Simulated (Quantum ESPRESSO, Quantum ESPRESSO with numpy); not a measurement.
# Carriers in BAs, part 2 of 2

Aim: where do the bands of BAs have their extrema, how heavy are electrons and holes, and what Seebeck coefficient follows?

Quantum ESPRESSO 7.5; DFT LDA, scalar-relativistic, plane waves, GBRV ultrasoft pseudopotentials.

So far, gap (eV): step 7 (effective masses) 1.04.

**8. Boltzmann transport at constant relaxation time (continued)**

Rigid bands, constant relaxation time; rows that the mesh does not resolve are left out; y agrees with x. Transport, by row, the first 40 of 48 rows:

```csv
T (K),"doping (cm^-3, + holes)",mu - E_VBM (eV),S x (uV/K),S z (uV/K),sigma/tau x (1/(Ω m s)),sigma/tau z (1/(Ω m s)),kappa_e/tau x (W/(m K s)),kappa_e/tau z (W/(m K s)),S² sigma/tau x (W/(m K² s)),S² sigma/tau z (W/(m K² s)),"R_H, B along z (cm³/C)",Lorenz number (1e-8 V²/K²),conductivity mass (m_e),minority/majority carriers,mean S with tau ~ 1/DOS (uV/K)
300,-1.00e21,1.284,-59.8,-62,1.04e20,2.41e19,7.80e14,1.82e14,3.70e11,9.28e10,-0.00169,2.51,0.366,3.60e-24,-12.1
300,-3.00e20,1.166,-86.2,-106.1,3.46e19,6.56e18,2.42e14,4.86e13,2.58e11,7.38e10,-0.00568,2.34,0.334,1.20e-21,-44.2
300,-1.00e20,1.098,-144.6,-157.2,1.24e19,2.10e18,7.77e13,1.51e13,2.61e11,5.19e10,-0.0168,2.1,0.313,4.80e-20,-98.7
300,-3.00e19,1.051,-232.2,-238.2,3.87e18,6.44e17,2.26e13,4.37e12,2.08e11,3.65e10,-0.0559,1.97,0.303,1.00e-18,-179.3
300,-1.00e19,1.017,-321.4,-324.5,1.30e18,2.18e17,7.44e12,1.45e12,1.35e11,2.30e10,-0.167,1.93,0.299,1.10e-17,-265
300,-3.00e18,0.9844,-423.1,-425,3.93e17,6.61e16,2.23e12,4.34e11,7.03e10,1.19e10,-0.557,1.91,0.298,1.30e-16,-365.3
300,-1.00e18,0.9555,-517.2,-518.7,1.31e17,2.21e16,7.41e11,1.45e11,3.51e10,5.94e9,-1.67,1.91,0.297,1.20e-15,-458.9
300,-1.00e17,0.8957,-715.3,-716.7,1.31e16,2.21e15,7.41e10,1.45e10,6.71e9,1.14e9,-16.7,1.9,0.297,1.20e-13,-656.8
300,1.00e17,0.1267,634.3,629.3,8.14e15,5.26e15,4.46e10,2.82e10,3.27e9,2.08e9,84.7,1.82,0.393,1.20e-13,589.8
300,1.00e18,0.0665,436.4,431.4,8.14e16,5.26e16,4.47e11,2.83e11,1.55e10,9.78e9,8.47,1.82,0.392,1.20e-15,392.1
300,3.00e18,0.0367,342.7,337.7,2.44e17,1.58e17,1.35e12,8.55e11,2.87e10,1.80e10,2.83,1.84,0.392,1.20e-16,298.9
300,1.00e19,7.00e-4,242.4,237.7,8.16e17,5.23e17,4.63e12,2.92e12,4.80e10,2.95e10,0.851,1.88,0.392,9.20e-18,200.3
300,3.00e19,-0.0414,157.7,153.6,2.45e18,1.54e18,1.46e13,9.21e12,6.09e10,3.64e10,0.287,1.99,0.394,6.00e-19,119.2
300,1.00e20,-0.1153,84.6,83.5,7.95e18,4.86e18,5.24e13,3.25e13,5.70e10,3.38e10,0.0879,2.2,0.407,1.00e-20,55.3
300,3.00e20,-0.2415,42.7,45.2,2.24e19,1.38e19,1.56e14,9.86e13,4.10e10,2.83e10,0.0286,2.33,0.432,2.60e-23,25.4
300,1.00e21,-0.4974,22.6,34.2,6.14e19,5.02e19,4.50e14,3.62e14,3.13e10,5.87e10,0.00742,2.43,0.488,3.90e-28,11.8
600,-1.00e21,1.266,-110.2,-127.4,1.03e20,2.46e19,1.44e15,3.76e14,1.25e12,4.00e11,-0.00172,2.35,0.366,8.80e-13,-51
600,-3.00e20,1.14,-166.3,-190.3,3.32e19,6.93e18,4.66e14,1.06e14,9.20e11,2.51e11,-0.00571,2.36,0.346,3.40e-11,-96.8
600,-1.00e20,1.057,-240.4,-265.4,1.16e19,2.24e18,1.55e14,3.45e13,6.68e11,1.58e11,-0.0171,2.26,0.333,5.00e-10,-170.6
600,-3.00e19,0.9851,-336,-360.1,3.54e18,6.68e17,4.60e13,1.03e13,3.99e11,8.66e10,-0.0568,2.2,0.328,6.70e-9,-265.5
600,-1.00e19,0.9253,-428.2,-451.9,1.19e18,2.22e17,1.53e13,3.41e12,2.17e11,4.54e10,-0.17,2.18,0.326,6.40e-8,-357.4
600,-3.00e18,0.862,-531.1,-554.6,3.56e17,6.67e16,4.58e12,1.02e12,1.01e11,2.05e10,-0.567,2.18,0.325,7.20e-7,-460.1
600,-1.00e18,0.8049,-625.5,-648.9,1.19e17,2.22e16,1.53e12,3.42e11,4.65e10,9.36e9,-1.7,2.18,0.325,6.60e-6,-554.5
600,-1.00e17,0.6857,-822.8,-844,1.19e16,2.23e15,1.67e11,4.36e10,8.06e9,1.59e9,-17,2.42,0.325,6.60e-4,-749.5
600,1.00e17,0.3068,721,720.8,7.98e15,4.99e15,1.09e11,6.12e10,4.15e9,2.59e9,86.1,2.22,0.404,6.60e-4,674.2
600,1.00e18,0.1873,524.9,523.3,7.96e16,4.98e16,8.70e11,5.70e11,2.19e10,1.37e10,8.64,1.84,0.404,6.50e-6,476.6
600,3.00e18,0.1296,430.7,429.1,2.39e17,1.49e17,2.61e12,1.71e12,4.43e10,2.75e10,2.88,1.84,0.405,7.10e-7,382.6
600,1.00e19,0.0639,328.4,327.1,7.94e17,4.96e17,8.76e12,5.75e12,8.57e10,5.31e10,0.865,1.86,0.405,6.00e-8,280.9
600,3.00e19,-0.0024,237.8,237.4,2.37e18,1.47e18,2.67e13,1.76e13,1.34e11,8.31e10,0.289,1.9,0.408,5.50e-9,192.1
600,1.00e20,-0.0962,147.4,149.7,7.74e18,4.78e18,9.24e13,6.13e13,1.68e11,1.07e11,0.0871,2.03,0.417,2.70e-10,107.1
600,3.00e20,-0.2319,82.4,90.9,2.19e19,1.39e19,2.86e14,1.99e14,1.49e11,1.15e11,0.0282,2.23,0.44,6.50e-12,50.2
600,1.00e21,-0.4906,44.5,62.6,6.12e19,5.03e19,8.86e14,7.25e14,1.21e11,1.97e11,0.00748,2.41,0.489,1.30e-14,19.2
900,-1.00e21,1.241,-149.6,-175.8,1.02e20,2.59e19,1.96e15,5.56e14,2.28e12,8.00e11,-0.00174,2.16,0.368,8.00e-9,-88.8
900,-3.00e20,1.097,-225.8,-255.7,3.20e19,7.33e18,6.34e14,1.66e14,1.63e12,4.79e11,-0.00576,2.23,0.355,1.70e-7,-148.4
900,-1.00e20,0.9938,-308.8,-340.3,1.09e19,2.39e18,2.16e14,5.53e13,1.04e12,2.77e11,-0.0173,2.23,0.348,1.90e-6,-228.4
900,-3.00e19,0.8936,-408,-439.7,3.32e18,7.12e17,6.52e13,1.67e13,5.52e11,1.38e11,-0.0575,2.23,0.345,2.30e-5,-326.5
900,-1.00e19,0.8065,-501,-532.4,1.11e18,2.37e17,2.21e13,5.78e12,2.78e11,6.72e10,-0.172,2.26,0.345,2.20e-4,-418.7
900,-3.00e18,0.7125,-601.7,-628.2,3.34e17,7.15e16,7.83e12,2.52e12,1.21e11,2.82e10,-0.568,2.73,0.344,0.0024,-512.6
900,-1.00e18,0.6286,-674.3,-661.6,1.15e17,2.52e16,6.00e12,3.00e12,5.23e10,1.10e10,-1.56,6.53,0.338,0.021,-533
900,-1.00e17,0.5043,-413.6,-23.3,3.10e16,1.00e16,1.45e13,6.30e12,5.30e9,5410000,1.05,54.5,-,0.51,120.5
```

Mean of the diagonal. Seebeck coefficient against p-type doping:

```csv
p-type doping (cm^-3),300 K (μV/K),600 K (μV/K),900 K (μV/K)
1.0e17,633,721,149
1.0e18,435,524,542
3.0e18,341,430,481
1.0e19,241,328,383
3.0e19,156,238,291
1.0e20,84.2,148,196
3.0e20,43.6,85.2,124
1.0e21,26.5,50.5,73.8
```

Density of states against energy, zero at the valence-band maximum; read off at these points:

```csv
energy (eV),density of states (states/eV/cell)
-1.40,0.612
-1.20,0.496
-1.00,0.383
-0.80,0.313
-0.60,0.230
-0.40,0.138
-0.20,0.086
0.00,0.008
0.20,0
0.40,0
0.60,0
0.80,0
1.00,0
1.20,0.251
1.40,0.719
1.60,0.785
1.80,1.11
2.00,1.17
2.10,1.42
2.20,1.44
2.40,1.76
```

The hot, lightly doped rows show conduction by both carriers. Its onset is set by the gap, which a semilocal level does not get right.

Settings: bands on 24×24×10 points, 2291 star functions (5 a point), sums on 132×132×70; no shift of the gap.

The thermal density-of-states mass of electrons, 1.1 mₑ, agrees with 1.2 mₑ from the curvature and the valley count.

**9. What came out**

```json
{"gap": "1.043 eV, indirect", "valence-band maximum": "Γ", "conduction-band minimum": "M", "electron masses (mₑ)": "0.122, 1.21, 1.38", "electron valleys": "3", "hole masses along [100], from the top branch down (mₑ)": "0.53, 0.162", "hole masses along [001], from the top branch down (mₑ)": "0.524, 0.524", "Seebeck coefficient at 300 K, n-type 1e19 cm⁻³ (x, y, z)": "-321, -321, -324 µV/K", "Seebeck coefficient at 300 K, p-type 1e19 cm⁻³ (x, y, z)": "242, 242, 238 µV/K"}
```

In words: BAs has an indirect gap of 1.04 eV at this level, from Γ to M, with conductivity masses of 0.31 mₑ (from the curvature) for electrons and 0.39 mₑ (thermal average) for holes. The conduction valley is strongly anisotropic: its heaviest mass is 11 times its lightest. A second conduction valley lies only 0.130 eV higher and fills at high doping or temperature. The valence top is 2-fold degenerate, so holes have several branches whose masses depend on direction. At 1e20 cm⁻³ and 300 K the power factor over τ is larger for electrons, by a factor of 3.9; equal relaxation times are assumed, which favours heavy bands. At low doping and high temperature, carriers excited across this gap cut the Seebeck coefficient and raise the Lorenz number. Between 1e17 and 1e18 cm⁻³ the Seebeck coefficient of holes falls by 198 µV/K, the (k/e) ln 10 = 198 µV/K a decade of a non-degenerate gas. The Lorenz number goes from 1.82 there (1.86 for one parabolic band at constant τ) to 2.43 at 1e21 cm⁻³, near the degenerate limit of 2.44, in 1e-8 V²/K². The order of the valleys is fragile: by their volume potentials in LDA the K valley drops below the M valley at a volume change of about -4.4 %. Semilocal functionals usually give gaps that are too small, and light masses that are too light along with them. Spin–orbit coupling is left out, which can shift and split bands of the heavier elements.

Measured cost of this study's runs, whether or not they are used above (Quantum ESPRESSO's pw.x, LDA, BAs, 4 atoms, cutoff 40 Ry), all on 4 MPI ranks of Intel Xeon Platinum 8488C (Sapphire Rapids), shared host:

| run | k-mesh | dense mesh | runs | wall time |
| --- | --- | --- | --- | --- |
| SCF | 6×6×4 | – | 1 | 3.5 s |
| cell relaxation | 9×9×4 | – | 1 | 20 s |
| SCF | 9×9×4 | – | 1 | 5.4 s |
| states at fixed density | 24×24×10 | 24×24×10 | 1 | 30 s |
| bands at fixed density | – | – | 2 | 7.6 to 14 s each |

Each time is that of one step. Some steps read the files of earlier runs, which need not all be listed here.

[Launcher and loader lines and one remark on files are left out of these logs.]

[Logs are printed without paths, hosts, clocks, repeated set-up lines and the standing remarks that a program may print on its own settings, such as how far it seeks lower states.]

[Hosts, paths, dates, database ids (printed as entryN), source tags and the programs' standing remarks are cut or masked in the printed files.]
